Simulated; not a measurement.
In doubt: masses and optical values from hybrid runs of this build are listed as unsure (in some of the runs), which bears on the screening that GW takes from such a start.

System: CdIn2S4 (Cadmoindite).

The structure is cubic, space group Fd-3m (No. 227). The conventional cell has a = 10.797 Å, b = 10.797 Å, c = 10.797 Å, α = 90.00°, β = 90.00°, γ = 90.00°. Nearest to Cd lie 4 S at 2.54 Å. Nearest to In lie 6 S at 2.59 Å. Nearest to S lie 1 Cd at 2.54 Å and 3 In at 2.59 Å. Farther neighbours and most contacts between anions are not listed.

```
Cd In S
1.0
     0.00000    5.39850    5.39850
     5.39850    0.00000    5.39850
     5.39850    5.39850    0.00000
Cd In S
2 4 8
Direct
  0.00000 0.00000 0.00000
  0.25000 0.25000 0.25000
  0.62500 0.62500 0.62500
  0.12500 0.62500 0.62500
  0.62500 0.62500 0.12500
  0.62500 0.12500 0.62500
  0.38600 0.38600 0.38600
  0.40800 0.86400 0.86400
  0.38600 0.38600 0.84200
  0.86400 0.40800 0.86400
  0.84200 0.38600 0.38600
  0.86400 0.86400 0.86400
  0.38600 0.84200 0.38600
  0.86400 0.86400 0.40800
```

The cell and positions come from the Crystallography Open Database and are kept as given unless a step says otherwise. PAW set soft_2, made with PBE.

Gaps computed with an electronic-structure code without a self-energy: HSE06 2.48 eV, r2SCAN 2.01 eV and PBE0 3.17 eV.

Question: Estimate the G0W0@HSE06 gap with 2×2×2 mesh, 1059 empty bands, screening to 130 eV, default PAW files.

About 2.76 eV: on its mesh the run moves the gap from 2.55 eV by +0.28 eV, and the mesh misses the edges by 0.06 eV. Among the scalar-relativistic levels given, HSE06 is nearest (−0.28 eV). Bands and cutoff are finite, so the gap is not at the basis limit. The miss can reach some tenths of an eV and take either sign; the mesh is an error of its own. The 2×2×2 mesh is coarse for this cell (its supercell is 15 Å along the shortest edge). The RPA ε∞ on it, from the HSE06 start, is 6.36; such meshes misread the long-range screening, most where the gap is narrow. The many-body steps are scalar-relativistic: spin-orbit coupling is not in them.

Wall times in the study that this comes from, which may hold more runs than are used here (CdIn2S4, 14 atoms), all on 1 × NVIDIA H100 80GB HBM3 (shared by up to 6 runs) with 3 threads of AMD EPYC 7R13 (Zen 3), shared host:

| run | level | k-mesh | cutoff | empty bands | screening cutoff | frequencies | runs | wall time |
| --- | --- | --- | --- | --- | --- | --- | --- | --- |
| SCF and bands | LDA | 4×4×4 | 420 eV | – | – | – | 1 | 11 s |
| G0W0 | LDA | 2×2×2 | 420 eV to 710 eV | 174 to 1569 | 39 eV to 169 eV | contour deformation; plasmon pole | 6 | 11 to 35 s each |
| SCF and bands | HSE06 | 2×2×2 | 420 eV | – | – | – | 1 | 35 s |
| SCF and bands | r2SCAN | 4×4×4 | 500 eV | – | – | – | 1 | 11 s |
| SCF and bands | LDA, spin-orbit | 4×4×4 | 420 eV | – | – | – | 1 | 9.1 s |
| G0W0 | HSE06 | 2×2×2 | 420 eV | 1059 | 130 eV | contour deformation | 1 | 87 s |
| SCF and optical response | LDA | 4×4×4 | 420 eV | – | – | – | 1 | 40 s |
| dielectric response | LDA | 4×4×4 | 420 eV | – | – | – | 1 | 71 s |
| G0W0 (altered settings) | LDA | 2×2×2 | 1387.8 eV | 332 | 100 eV | contour deformation | 1 | 22 s |
| SCF and bands | PBE0 | 2×2×2 | 420 eV | – | – | – | 1 | 32 s |
| G0W0 | PBE0 | 2×2×2 | 420 eV | 1059 | 130 eV | contour deformation | 1 | 91 s |

[Paths, hosts, dates, memory and timing lines, banners, echoed tables and standing remarks are left out of the program output.]

[Logs are printed without paths, hosts, clocks, repeated set-up lines and the standing remarks that a program may print on its own settings, such as how far it seeks lower states.]

[Runs of the session that timed out or met a known fault of the program may be left out.]

[Cells called generated may have been cut or substituted from an entry of the Crystallography Open Database or the Materials Project.]

[Hosts, paths, dates, database ids (printed as entryN), source tags and the programs' standing remarks are cut or masked in the printed files.]
